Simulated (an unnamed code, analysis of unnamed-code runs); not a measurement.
# SiC (F-43m): C_Si, q = −1, part 2 of 2

How does the lattice of SiC (F-43m) respond to C_Si at charge −1, and which states lie at the filling edge? The model is a cell of 54 host atoms with 1 Si taken out and 1 C put in.

unnamed code; plane-wave PAW DFT, PBE; relaxation and single points of a defect supercell at fixed charge in a uniform background.

So far. Step 2 (Geometry, PBE): Among the atoms that came to bonding distance: C18–C35 1.70 Å (from 1.90); C30–C35 1.70 Å (from 1.90); C34–C35 1.70 Å (from 1.90).

## 3. Single point on the relaxed structure

Level of this step: plane-wave PAW DFT, PBE; single point of a charged defect supercell on the structure relaxed with PBE; PAW set soft_1 (unnamed code).

The relaxed structure is kept and the sampling changed to a 2×2×2 shifted mesh. This run also reports how far each state near the gap is spread, and the spin density at the nuclei.

The sampling is now a 2×2×2 shifted mesh.

qm1_M1.point/input.yaml reads:

```yaml
crystal:
  checkpoint: "../qm1_M1.relax_smeared.run"
  host: checkpoint
total_charge: -1
basis:
  ecutwfc: 420
  xc_grid: 2
hamiltonian:
  xc: pbe
  pseudopotentials: { kind: paw, paw: { folder: soft_1 } }
kpoints:
  mp_grid: { grid: [2, 2, 2], shift: [0.5, 0.5, 0.5] }
magnetization:
  spin_polarized: true
  initial_magnetization: 1
  spin_locking: { lock_magnetization: hard }
scf:
  occupations: { method: fermi_dirac, width: 0.01 }
  max_iter: 80
output:
  forces: true
  eigenvalues: true
  charged_corrections:
    epsilon: 7.06
    static_epsilon: 10.43
    defect_position: [0.333333, 0.666667, 0.666667]
  eigenstates: { localisation: true }
  populations: true
  efg: {}
  band_densities: [{ bands: [v1, v1] }, { bands: [c1, c1] }]
  write_density: true
  write_potential: true
  volumetric_format: npy
  elf: true
checkpoint:
  read: "../qm1_M1.relax_smeared.run"
  write: "../qm1_M1.point.run"
  compress: false
  write_wavefunctions: false
  write_every: 100000
```

Launch:

```bash
$ dft run input.yaml --threads 4 --pin off --max-ram 7536MiB --backend cpu --events-out ev --progress --plain --runs-dir out
```

Numbers of over 12 decimals in the logs are rounded to 6 here.

The program printed:

```text
[...]
Warning: at least one further symmetry operation maps every atom of the structure, as the run holds it, onto an atom to within 2.18e-5 (fractional), and is not used: no operation is sought that the atoms, as the run holds them, miss by more than 2.00e-5, [...]
crystal.checkpoint: the structure is that of <dir>, a `relax` run, at its step 5: its result, under pbe at a charge of -1 e; 54 atoms read, 0 with a starting moment; crystal.structure_sha256 for this input is
[...]
Crystal: 54 atoms, lattice volume = 566.950 Å³
Basis set: ecut = 420 eV, 11017 PW (Γ), exchange–correlation on 128×128×128 points (8 copies of the dense FFT grid, shifted against one another)
Bands: 163, of which v1, the nominal top of the filled ones, is band 109 counted from 1 (108 counted from 0)
Symmetry: 1 space group operations
[...]
k-points: 4 of 8 (time reversal used)
[...]
Stability of the state it starts from, as read at its close in the collinear treatment: not read negative (Ritz values of 1 − χ₀K, real part plus size of imaginary part, from 1.1 to 1.7, by its mixing steps under no symmetry); [...]
Starting moments: Σ|m| = 1 μB on 54 of 54 sites; this step starts from the density that it was given
[...]
iter 1 solved again at ethr=4.92e-4 eV; its pass at ethr=3.10e-3 eV (dr2=1.07e0 eV) is discarded
[...]
SCF iter  10: F=-23553.573450 eV  HF=-23553.573450 eV  |F-HF|=5.46e-11  |Δ(HF+E_count)|=   1.06e-9  Δρ=1.01e-7 (↑9.76e-8 ↓1.01e-7)  dr2=1.51e-10  dr2_m=2.55e-11  M=1.000 μB ∫|m|=1.024 μB  ethr=1.00e-12  ⟨swp⟩=7.0  Hψ=6016  notcnv=0
SCF 1 converged in 10 iterations: F = -23553.573450 eV  dr2 = 1.51e-10
[...]
SCF converged after 10 iterations
[...]
Magnetization: 1.0000 μB (109.0000 up, 108.0000 down)
Absolute magnetization: 1.0288 μB (∫|ρ↑−ρ↓|, with the PAW one-centre terms)
[...]
Per-site moments (μB) at R_I (Å): [(0.00391824, 0.782036), (0.00148094, 0.782036), (0.00397207, 0.782025), [... 51 left out ...]
Free energy (F): -23553.573450 eV
[...]
Internal energy: -23553.573371 eV  (E = F + TS)
E sigma→0 (E₀):  -23553.573410 eV
Entropy (-TS):   -0.000079 eV (-0.001 meV/atom)
Fermi energy:    11.248848 (↑ 11.496659, ↓ 10.070828) eV
[...]
--- Forces (eV/Å), atoms counted from 1 ---
  atom   1  Si    -0.02201840    -0.00205369    -0.00529716
  atom   2  C     -0.02621936     0.02583788     0.02664303
  [... 2 atoms left out ...]
  atom   5  Si     0.24930393    -0.24841886    -0.16944884
  [... 12 atoms left out ...]
  atom  18  C     -0.14136888     0.19529936     0.19419767
  [... 2 atoms left out ...]
  atom  21  Si    -0.17478036    -0.24611630     0.24774147
  [... 1 atom left out ...]
  atom  23  Si     0.26056769     0.11938800     0.26305578
  [... 6 atoms left out ...]
  atom  30  C      0.19608425    -0.14212390     0.19262780
  atom  31  Si     0.25856809     0.25948810     0.11687637
  [... 2 atoms left out ...]
  atom  34  C      0.19454084     0.19253313    -0.14227497
  atom  35  C     -0.01704729    -0.01493572    -0.01661296
  atom  36  C     -0.18020369    -0.18237390    -0.18398898
  [... 16 atoms left out ...]
  atom  53  Si     0.11858791     0.26259105     0.26370026
  [... 1 atom left out ...]
  max |Σ_I F_I| component: 9.67e-7 eV/Å
--- PAW observables at the nuclei: V_zz in 10²¹ V/m², potentials from the cell's mean, atoms counted from 1 ---
  [... 8 lines on atoms farther from the defect left out ...]
  atom   5  Si V_zz =    +0.875367   η = 0.6953   by run symmetry: allowed
            electrostatic potential = -1361.454915 V   contact ρ = 12873.049567 e/Å³   contact ρ_s (e/Å³): all electrons +0.012585, valence +0.016088
  [... 24 lines on atoms farther from the defect left out ...]
  atom  18  C  V_zz =    +2.190093   η = 0.0291   by run symmetry: allowed
[...]
atom  21  Si V_zz =    +0.877052   η = 0.7080   by run symmetry: allowed
[...]
atom  23  Si V_zz =    +0.978950   η = 0.6149   by run symmetry: allowed
[...]
atom  30  C  V_zz =    +2.190207   η = 0.0291   by run symmetry: allowed
[...]
atom  31  Si V_zz =    +0.974389   η = 0.6214   by run symmetry: allowed
[...]
atom  34  C  V_zz =    +2.189433   η = 0.0293   by run symmetry: allowed
[...]
atom  35  C  V_zz =    +0.030540   η = 0.0744   by run symmetry: allowed
[...]
atom  36  C  V_zz =    +2.236633   η = 0.0001   by run symmetry: allowed
[...]
atom  53  Si V_zz =    +0.981557   η = 0.6051   by run symmetry: allowed
[...]
--- Charged-cell corrections in eV (Makov–Payne, q = -1.000 e, ε = 7.060 of the electrons, 10.430 with the ions) ---
[...]
E_corr1          = +0.355884  (monopole, q²α_M/2εL)
  F Makov-Payne    = n/a  (the rows are of the electrons' constant alone; dft place-levels tells what screens the charge)
[...]
--- Band table (eV; the first three rows and the last of 8) ---
[...]
[... further k-points left out ...]
--- Löwdin populations: 54 sites ---
  site symbol       q [e]    m [muB]
     0     Si      3.0238     0.0237
     1      C      4.9292     0.0070
  [... 2 atoms left out ...]
     4     Si      3.0540     0.0277
  [... 12 atoms left out ...]
    17      C      4.6691     0.0076
  [... 2 atoms left out ...]
    20     Si      3.0540     0.0276
  [... 1 atom left out ...]
    22     Si      3.0529     0.0254
  [... 6 atoms left out ...]
    29      C      4.6691     0.0076
    30     Si      3.0530     0.0254
  [... 2 atoms left out ...]
    33      C      4.6691     0.0076
    34      C      3.9223     0.0189
    35      C      4.6710     0.0085
  [... 16 atoms left out ...]
    52     Si      3.0529     0.0255
  [... 1 atom left out ...]
  spilling = 0.009747 (of n_electrons = 217.000000)
--- Band densities, each state counted as filled ---
  window                                       electrons  max residual (eV)  cut levels
  bands: [v1, v1]                    1.000000 + 1.000000             3.1e-4           0
  bands: [c1, c1]                    1.000000 + 1.000000             3.6e-4           2
```

Run time: 64 s. Hardware: 4 threads of Arm Neoverse V2, shared host; peak memory 2.1 GiB; 4 min of CPU time.

Reading the cycles: dr2 is the Hartree energy of the density residual (eV), the measure of convergence; HF is the Harris–Foulkes estimate of the energy, which meets the free energy F at convergence.

Under PBE at a 2×2×2 shifted mesh the largest force component on this structure is 0.28 eV/Å, so it isn't at rest in these settings.

From eigenstates.tsv, first k-point; energies on the run's zero. The participation number counts the atoms that a state is spread over, of 54; bands count from 0.

```
spin  band  energy (eV)  occupation  participation  largest share on  share
down   102        8.380        1.00           38.2               C26   0.04
down   103        8.451        1.00           42.9               C28   0.03
down   104        8.572        1.00           40.5               C36   0.04
down   105        8.573        1.00           40.5               C36   0.04
down   106        9.083        1.00           40.8               C36   0.03
down   107        9.083        1.00           40.8               C36   0.03
down   108       11.553        0.00           48.9               C35   0.03
down   109       11.665        0.00           49.8              Si29   0.03
down   110       11.665        0.00           49.8              Si21   0.03
down   111       11.909        0.00           36.6               C35   0.08
down   112       12.386        0.00           51.3              Si51   0.03
  up   103        8.437        1.00           42.9               C28   0.03
  up   104        8.566        1.00           40.6               C36   0.04
  up   105        8.566        1.00           40.5               C36   0.04
  up   106        9.076        1.00           40.8               C36   0.03
  up   107        9.076        1.00           40.8               C36   0.03
  up   108       11.435        1.00           49.1               C35   0.03
  up   109       11.565        0.00           49.8              Si51   0.03
  up   110       11.565        0.00           49.8              Si21   0.03
  up   111       11.816        0.00           36.8               C35   0.08
  up   112       12.299        0.00           51.3              Si51   0.03
  up   113       12.300        0.00           51.3              Si21   0.03
```

Valence electrons by atom (Löwdin), nearest atoms first, with the excess over far atoms of the same element, which can also hold differences between inequivalent host sites (the log counts sites from 0):

| atom | distance from the centre (Å) | electrons | excess |
| --- | --- | --- | --- |
| C35 | 0.01 | 3.922 | -1.000 |
| C36 | 1.70 | 4.671 | -0.251 |
| C34 | 1.70 | 4.669 | -0.253 |
| C18 | 1.71 | 4.669 | -0.253 |
| C30 | 1.71 | 4.669 | -0.253 |
| Si23 | 3.04 | 3.053 | 0.027 |
| Si53 | 3.04 | 3.053 | 0.027 |
| Si31 | 3.04 | 3.053 | 0.027 |

The atoms' spheres hold 0.16 of the 1 μB, none over 0.01 μB.

Isotropic hyperfine couplings from the contact spin densities (Fermi contact term with core polarisation, no dipolar part), the largest:

```csv
atom,isotope,distance from the centre (Å),contact spin density (e/Å³),A (MHz)
C35,13C,0.01,0.278,46.3
C10,13C,5.68,0.239,39.8
C38,13C,5.68,0.161,26.8
C36,13C,1.70,0.159,26.5
C42,13C,4.77,0.150,25.0
C50,13C,4.77,0.150,24.9
C20,13C,4.77,0.149,24.8
C34,13C,1.70,0.138,23.0
C30,13C,1.71,0.138,23.0
C18,13C,1.71,0.138,23.0
```

Spin density in the ac plane at fractional y = 0.667, through the centre, with atoms of Si and C within 0.45 Å of it.

Ten even steps from '0' (-0.26 × 1e-3 e/Å³) to '9' (9.67 × 1e-3 e/Å³), each cell a mean:
```
11344455201222333102222343
10355556411233344201233444
20134444310123333210123343
10012222210012333210122333
10011111100011233110011233
10000012210000122101100123
10000015641000001101110011
00111027874111221012222211
11232126985212354113433343
10244323443212456302444444
20134432110012455310244443
20013443100012455310133433
10001344210012355310012333
10000123210000134200001122
00000001100000001100010011
00111221001111111001122211
11233344201333343112333342
10233444311233344201344444
20123444310123333200234443
21023444310012333210133443
21012344321011233211122343
10000124321100122111111233
10000001210110001100110011
00122221000111111001111110
```
Columns run along a (9.3 Å), rows up along c (9.3 Å). Atoms in or near the plane, at fractional coordinates: Si at (0.01, 0.00), Si at (0.00, 0.33), Si at (0.01, 0.67), Si at (0.33, 0.00), Si at (0.33, 0.34), C at (0.33, 0.67), Si at (0.67, 0.00), Si at (0.66, 0.34), Si at (0.66, 0.67).

Valence density in the ac plane at fractional y = 0.667, through the centre, with atoms of Si and C within 0.45 Å of it. It is the smooth field of the valence electrons, not physical close to the nuclei.

Values in e/Å³, 13 rows by 16 columns, each cell a mean:
```
0.3 0.3 0.2 0.2 0.3 0.3 0.3 0.3 0.2 0.2 0.3 0.3 0.3 0.2 0.2 0.3
0.4 0.6 0.3 0.1 0.2 0.4 0.6 0.4 0.1 0.1 0.3 0.6 0.5 0.2 0.1 0.2
0.4 0.9 0.9 0.4 0.3 0.5 0.9 0.8 0.4 0.2 0.3 0.7 0.9 0.6 0.3 0.2
0.4 0.7 0.9 0.8 1.1 1.2 1.0 0.9 0.7 0.4 0.3 0.5 0.7 0.7 0.5 0.3
0.2 0.4 0.3 0.3 0.8 1.4 1.1 0.4 0.3 0.3 0.2 0.3 0.3 0.3 0.3 0.3
0.5 0.5 0.2 0.1 0.2 0.6 0.9 0.4 0.1 0.1 0.3 0.5 0.4 0.2 0.1 0.2
0.5 0.8 0.6 0.3 0.2 0.4 0.9 0.8 0.4 0.2 0.3 0.7 0.8 0.4 0.2 0.2
0.5 0.8 0.8 0.6 0.3 0.4 0.8 0.9 0.7 0.4 0.3 0.6 0.9 0.8 0.5 0.3
0.2 0.4 0.4 0.4 0.3 0.2 0.3 0.4 0.3 0.4 0.2 0.3 0.4 0.4 0.4 0.2
0.4 0.4 0.2 0.1 0.2 0.4 0.4 0.3 0.1 0.2 0.3 0.4 0.3 0.2 0.1 0.3
0.5 0.7 0.4 0.2 0.1 0.4 0.7 0.5 0.2 0.1 0.3 0.6 0.6 0.3 0.1 0.2
0.5 0.9 0.8 0.5 0.3 0.4 0.8 0.9 0.6 0.4 0.3 0.7 0.9 0.7 0.4 0.3
0.3 0.6 0.6 0.6 0.3 0.2 0.5 0.6 0.6 0.5 0.2 0.4 0.6 0.5 0.5 0.3
```
Columns run along a (9.3 Å), rows up along c (9.3 Å). Atoms in or near the plane, at fractional coordinates: Si at (0.01, 0.00), Si at (0.00, 0.33), Si at (0.01, 0.67), Si at (0.33, 0.00), Si at (0.33, 0.34), C at (0.33, 0.67), Si at (0.67, 0.00), Si at (0.66, 0.34), Si at (0.66, 0.67).

Electrostatic potential energy in the ac plane at fractional y = 0.667, through the centre, with atoms of Si and C within 0.45 Å of it. With pseudopotentials it is smooth inside the atoms' cores, unlike the true potential.

Ten even steps from '0' (-27 eV) to '9' (11 eV), each cell a mean:
```
42179971240489961320699840
10269996200489996201699985
76689999866789999866899998
98889999988899999988899999
98657999985589888986589888
58634887785358743577568743
13766761037668610137788610
61488971003899713623899713
42179995001799951421799851
10279999634899985212699985
76689999987899999766899999
98789999986689999987899999
98668887885358878886689888
67657852367558732477568633
14778730215888611126778501
61589841641699722623899614
41279973130489961211699841
11379997411589996212799984
76789999877899999877899999
98889999998899999988899999
98668988997579988986689988
67657864577558743577568744
14778730026878710127788610
61489831631799822723899713
```
Columns run along a (9.3 Å; values clipped at the 3rd and 97th percentile), rows up along c (9.3 Å). Atoms in or near the plane, at fractional coordinates: Si at (0.01, 0.00), Si at (0.00, 0.33), Si at (0.01, 0.67), Si at (0.33, 0.00), Si at (0.33, 0.34), C at (0.33, 0.67), Si at (0.67, 0.00), Si at (0.66, 0.34), Si at (0.66, 0.67).

From the caveats of place-levels on the PBE run of this state at a 2×2×2 shifted mesh, each cut to its opening words:

- charge −1 (1 μB): it parts from the run at its places by a charge that spreads by about 3.6 Å along one vector (1.3 Å or more is wide), by its potential at epsilon 7.06, taken [...]
- charge −1 (1 μB): a band-filling correction moves a carrier to the host's band edge, which changes its energy by -0.721 eV
- charge −1 (1 μB): its alignment with the host at atomic sites is doubtful: the mean over the far sites moves by -0.1681 eV from their farther parts to their nearer, more than [...]
- charge −1 (1 μB): the host's ions (past the first shell or, of a walk that freed a part, those that it held) aren't shown at rest: they stand up to 0.052 Å off their sites, 2.68 [...]
- charge −1 (1 μB): its moments are held at its close (magnetization.spin_locking), by a field of 0.186 eV a Bohr magneton, and its energy and levels are of the state that this [...]

## 4. Outcome

```
charge                                                                 : −1
total moment                                                           : 1.00 μB, locked in the input
energy gained in the first finished relaxation of this state as set up : 2.37 eV, from the randomly displaced start
largest displacement from the ideal sites                              : 0.19 Å
neighbours of C35                                                      : C 1.70, C 1.70, C 1.70, C 1.70, Si 3.05, Si 3.05, Si 3.05, Si 3.05, Si 3.05, Si 3.05, Si 3.05, Si 3.05, Si 3.05, Si 3.05 Å
move of C35 off its site                                               : 0.00 Å
states at the filling edge                                             : highest filled above lowest empty
```

**Reading.** At charge −1 the cell relaxes by 2.37 eV from its start (a figure that depends in part on that start) in its first finished relaxation; after the last one (PBE) atoms stand up to 0.19 Å from the ideal sites. place-levels (PBE) holds charge −1 at 1 μB, and puts (0/−1) at 1.47 eV (with band filling) above the valence top, with a gap of 1.37 eV. The energy fell by 2.368 eV from the randomly displaced start; against the sites as typed, C34 ends farthest off, by 0.19 Å, once the mean shift is taken out. Against a neutral run at the same places, place-levels reads the difference in charge as wide (3.60 Å where it is widest against the cell, wide from 1.31 Å); the carrier so read can be that of either run. Under PBE at a 2×2×2 shifted mesh, the highest filled level lies above the lowest empty one, over k-points or spin channels, under a smearing of 0.01 eV. Under PBE at a 2×2×2 shifted mesh, the place-levels run that reads this state adds a band-filling term of -0.72 eV, which it does where it finds carriers beyond a band edge of the host. Under PBE the spin or a carrier reads as spread out; as far as it is, those hyperfine couplings shrink as the cell grows and aren't those of a centre alone. What this leaves open: PBE makes the gap too small and tends to spread out bound carriers; force components of up to 0.28 eV/Å remain in a run at the final settings.

[Logs are printed without paths, hosts, clocks, repeated set-up lines and the standing remarks that a program may print on its own settings, such as how far it seeks lower states.]

[Hosts, paths, dates, database ids (printed as entryN), source tags and the programs' standing remarks are cut or masked in the printed files.]

[A defect's name tells the site on which it was built; relaxed atoms can leave that site.]

[For some hosts the program warned that the k-mesh of the response run may be too coarse for force constants and the static dielectric constant; such warnings are not shown here.]
